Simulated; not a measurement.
# G0W0 on several functionals: Bi2Te2Se (R-3m), part 2 of 2

How much of the starting functional survives in the G0W0 gap of Bi2Te2Se (R-3m)?

G0W0 on several functionals, plane waves, PAW. Known limits of the many-body steps: not at the basis limit; mesh may overstate the screening; no spin-orbit coupling.

So far. Step 2 (G0W0 on r2SCAN): The gap on the mesh goes from 0.35 eV to 0.44 eV, a correction of +0.09 eV. Between the two edge states, bare exchange in place of the xc potential would open the gap by 3.14 eV, and correlation takes back 3.06 eV.

In doubt: masses and optical values from hybrid runs of this build are listed as unsure (steps 3, 4), which bears on the screening that GW takes from such a start.

### Step 3. G0W0 on HSE06

One-shot GW remembers its start. Another functional's orbitals and levels show by how much.

This step: G0W0 on HSE06, plane waves, PAW.

File input.yaml:

```yaml
crystal:
  lattice:
    - [2.15335, 1.243237, 9.998467]
    - [-2.15335, 1.243237, 9.998467]
    - [0.0, -2.486474, 9.998467]
  atoms:
    - { symbol: Bi, position: [0.6058320132, 0.6058320132, 0.6058320132] }
    - { symbol: Bi, position: [0.3941679868, 0.3941679868, 0.3941679868] }
    - { symbol: Te, position: [0.2144078156, 0.2144078156, 0.2144078156] }
    - { symbol: Te, position: [0.7855921844, 0.7855921844, 0.7855921844] }
    - { symbol: Se, position: [0.0, 0.0, 0.0] }
kpoints:
  mp_grid: { grid: [4, 4, 4] }
hamiltonian:
  xc: hse06
scf:
  occupations: { method: fixed }
gw:
  n_empty_bands: 443
  ecut_chi: 114
  qp_bands: [v2, c2]
  qp_kpoints: band_edges
  screening: { model: contour_deformation }
```

On the command line:

```console
dft run input.yaml --threads 3 --pin off --max-ram 92160MiB --backend cuda --events-out ev --progress --plain --runs-dir out --devices 1 --max-vram 13GiB  # rebuilt from the run's record
```

Numbers of over 12 decimals in the logs are rounded to 6 here.

The program printed:

```text
GPUs: using 1 of 1 available (devices: 1).
[...]
davidson cushion auto → on  (no smearing: the cushion is to keep the highest requested band from converging to the state above it; pin scf.eigensolver.cushion to override)
[...]
GPU FFT provider: cuFFT
GPU libraries: cuBLAS 13.8.2, cuFFT 12.4.0, cuSOLVER 12.3.4
Crystal: 5 atoms, lattice volume = 160.603 Å³
Basis set: ecut = 420 eV, 3129 PW (Γ)
Bands: 47, of which v1, the nominal top of the filled ones, is band 39 counted from 1 (38 counted from 0)
Symmetry: 12 space group operations
[...]
k-points: 13 of 64
[...]
GPU buffer pool allocated for 373248 grid points (all kernels)
GPU transforms: local potential and band sums: pruned to the plane-wave sphere, on 72×72×72
[...]
SCF iter   1: F=—  HF=-44223.561203 eV  |F-HF|=—  |Δ(HF+E_count)|=         —  Δρ=1.14e-3  dr2=1.06e-2  ethr=1.77e-3  ⟨swp⟩=11.7  Hψ=2610  notcnv=0
[...]
SCF iter   6: F=-44223.563221 eV  HF=-44223.563221 eV  |F-HF|=2.35e-7  |Δ(HF+E_count)|=   3.94e-6  Δρ=1.50e-5  dr2=6.26e-7  ethr=3.16e-9  ⟨swp⟩=4.0  Hψ=2011  notcnv=0
SCF 1 stopped early in 6 iterations: F = -44223.563221 eV  dr2 = 6.26e-7
[...]
GPU FFT provider: cuFFT
GPU libraries: cuBLAS 13.8.2, cuFFT 12.4.0, cuSOLVER 12.3.4
[...]
GPU buffer pool allocated for 373248 grid points (all kernels)
[...]
Free energy (F): -44241.312012 eV
Frozen-core exchange: fock
[...]
Internal energy: -44241.312012 eV  (E = F + TS)
E sigma→0 (E₀):  -44241.312012 eV
Fermi energy:    8.915990 eV
[...]
--- Band table (eV; the first three rows and the last of 13) ---
  k-point 0: bands = [... 35 lower, 7.2274, 7.7861, 7.7861, 8.9160, 9.3869, 10.1976, 10.1976]
  k-point 1: bands = [... 35 lower, 6.8285, 7.6060, 7.7553, 8.2238, 10.2692, 11.1402, 11.3011]
  k-point 2: bands = [... 35 lower, 5.8934, 6.4594, 7.6156, 8.2267, 10.0230, 10.8207, 12.2702]
  k-point 12: bands = [... 35 lower, 7.4445, 7.5101, 7.5101, 8.2886, 9.9777, 10.5660, 10.5660]
  guard bands above this table: 5 of the run's 47 bands. The solve was not asked for them (output.publish_guard_bands: true or output.eigenvalues: true publishes all)
[...]
0    38      7.7861   -15.7955     1.1580   -14.5466  0.7660     7.6952     7.6953  root
     0    39      8.9160   -15.0743     0.1599   -14.8152  0.7815     8.8168     8.8168  root
     0    40      9.3869    -9.6654    -2.9452   -12.5168  0.7977     9.2931     9.2931  root
     0    41     10.1976    -9.7499    -3.1105   -12.7912  0.7864    10.1285    10.1284  root
     2    38      7.6156   -16.0314     1.2966   -14.6692  0.7628     7.5499     7.5499  root
     2    39      8.2267   -15.3879     0.6522   -14.6512  0.7760     8.1421     8.1421  root
     2    40     10.0230    -9.3672    -3.1367   -12.4082  0.7950     9.9273     9.9273  root
     2    41     10.8207    -9.6384    -3.2273   -12.7823  0.7849    10.7373    10.7372  root
[...]
8    38      7.7728   -16.0356     1.2326   -14.7328  0.7644     7.7025     7.7025  root
     8    39      8.5580   -15.6490     0.5706   -14.9970  0.7776     8.4766     8.4766  root
     8    40      9.9916    -9.6346    -3.1344   -12.6825  0.7938     9.9050     9.9050  root
     8    41     10.8086    -9.8891    -3.2593   -13.0723  0.7821    10.7325    10.7325  root
```

Run time: 2.6 min. Hardware: 1 × NVIDIA H100 80GB HBM3 (shared by 6 runs) with 3 threads of AMD EPYC 7R13 (Zen 3), shared host; peak memory 2.6 GiB.

Numbers from this step:

| Item | Value |
| --- | --- |
| bands summed | 482 |
| RPA ε∞ on this mesh (eigenvalues) | 20.63, 20.63, 23.23 |
| plane waves in the screening matrix | 449 |
| q-points in the mesh | 64 |
| G0W0 gap on the mesh | 0.4763 eV |
| k of the valence top | 0, 0, 0 |
| k of the conduction bottom | 0, 0, 0 |
| starting gap on the mesh | 0.4709 eV |
| Z at the valence top | 0.7815 |
| Z at the conduction bottom | 0.7977 |
| least direct G0W0 gap on the computed points | 0.4763 eV |

Against the run with 4×4×4 mesh, 443 empty bands, screening to 114 eV on r2SCAN, the gap moves by +0.04 eV, while the start moved by +0.12 eV.

### Step 4. G0W0 on PBE0

This step: G0W0 on PBE0, plane waves, PAW.

Edit input.yaml of step 3 so:

```diff
@@ -14,3 +14,3 @@
 hamiltonian:
-  xc: hse06
+  xc: pbe0
 scf:
```

The program printed:

```text
GPUs: using 1 of 1 available (devices: 1).
[...]
GPU FFT provider: cuFFT
GPU libraries: cuBLAS 13.8.2, cuFFT 12.4.0, cuSOLVER 12.3.4
Crystal: 5 atoms, lattice volume = 160.603 Å³
Basis set: ecut = 420 eV, 3129 PW (Γ)
Bands: 47, of which v1, the nominal top of the filled ones, is band 39 counted from 1 (38 counted from 0)
Symmetry: 12 space group operations
[...]
k-points: 13 of 64
[...]
2    40     10.3109    -9.3186    -3.1015   -12.1042  0.8076     9.9957     9.9950  root
     2    41     11.1334    -9.5981    -3.1682   -12.4466  0.7990    10.8146    10.8137  root
[...]
8    38      7.4642   -16.0584     1.1730   -15.0457  0.7805     7.6242     7.6245  root
     8    39      8.2773   -15.6860     0.5489   -15.2783  0.7918     8.4184     8.4186  root
     8    40     10.2752    -9.5800    -3.1047   -12.3818  0.8065     9.9730     9.9723  root
     8    41     11.1202    -9.8478    -3.1995   -12.7364  0.7971    10.8102    10.8093  root
[key lines of the parts left out:]
Free energy (F): -44233.284929 eV
Fermi energy:    8.663602 eV
```

It took 2.2 min on 1 × NVIDIA H100 80GB HBM3 (shared by 6 runs) with 3 threads; peak memory 2.6 GiB; 3.4 min of CPU time.

Numbers from this step:

```
bands summed                                 : 482
RPA ε∞ on this mesh (eigenvalues)            : 14.28, 15.78, 15.78
plane waves in the screening matrix          : 449
G0W0 gap on the mesh                         : 0.5887 eV
k of the valence top                         : 0, 0, 0
k of the conduction bottom                   : 0, 0, 0
starting gap on the mesh                     : 0.9783 eV
least direct G0W0 gap on the computed points : 0.5887 eV
```

Against the run with 4×4×4 mesh, 443 empty bands, screening to 114 eV on HSE06, the gap moves by +0.11 eV, while the start moved by +0.51 eV.

### Step 5. Side by side

All on the 4×4×4 mesh with 443 empty bands and screening to 114 eV. Times are wall times on 1 × NVIDIA H100 80GB HBM3 (shared by 6 runs) with 3 threads of AMD EPYC 7R13 (Zen 3), shared host, good to a factor of about two.

```
 start  starting gap (eV)  shift (eV)  G0W0 gap (eV)  RPA ε∞ (harmonic mean)  Z (valence, conduction)     time
r2SCAN               0.35       +0.09           0.44                   26.57               0.77, 0.79     72 s
 HSE06               0.47       +0.01           0.48                   21.43               0.78, 0.80  2.6 min
  PBE0               0.98       −0.39           0.59                   15.25               0.80, 0.81  2.2 min
```

The parts of the quasiparticle energy at the two band edges (eV; QP = start + Σx + Σc − Vxc):

```
   run               edge  start      Σx     Σc     Vxc     Z    QP
r2SCAN        valence top   9.06  -15.07   0.15  -14.73  0.77  8.87
r2SCAN  conduction bottom   9.41   -9.83  -2.90  -12.63  0.79  9.31
 HSE06        valence top   8.92  -15.07   0.16  -14.82  0.78  8.82
 HSE06  conduction bottom   9.39   -9.67  -2.95  -12.52  0.80  9.29
  PBE0        valence top   8.66  -15.17   0.20  -15.07  0.80  8.77
  PBE0  conduction bottom   9.64   -9.57  -2.97  -12.26  0.81  9.36
```

For a hybrid start, Vxc holds its share of exact exchange.

### Step 6. Summary of results

```yaml
g0w0_r2scan: 0.44 eV (start 0.35 eV)
g0w0_hse06: 0.48 eV (start 0.47 eV)
g0w0_pbe0: 0.59 eV (start 0.98 eV)
known_limits: not at the basis limit; mesh may overstate the screening; no spin-orbit coupling
```

The starting gaps span 0.63 eV and the G0W0 gaps 0.15 eV. Between r2SCAN and PBE0, 0.15 eV of the 0.63 eV survives, 24 %. On PBE0 the correction is negative: that start lies above its own G0W0 value. The smallest correction, +0.01 eV, is on HSE06, the start nearest to reproducing itself. Bands and cutoff are finite, so the gap is not at the basis limit. The miss can reach some tenths of an eV and take either sign; the mesh is an error of its own. The program warns that the mesh is coarse for exact exchange, which bears on the hybrid start's gap. For the r2SCAN start: The RPA ε∞ on this mesh reaches over 25; with a narrow direct gap a coarse mesh can overstate it, and the correction is then too small. The many-body steps are scalar-relativistic: spin-orbit coupling is not in them.

[Paths, hosts, dates, memory and timing lines, banners, echoed tables and standing remarks are left out of the program output.]

[Logs are printed without paths, hosts, clocks, repeated set-up lines and the standing remarks that a program may print on its own settings, such as how far it seeks lower states.]

[Runs of the session that timed out or met a known fault of the program may be left out.]

[Cells called generated may have been cut or substituted from an entry of the Crystallography Open Database or the Materials Project.]

[Hosts, paths, dates, database ids (printed as entryN), source tags and the programs' standing remarks are cut or masked in the printed files.]
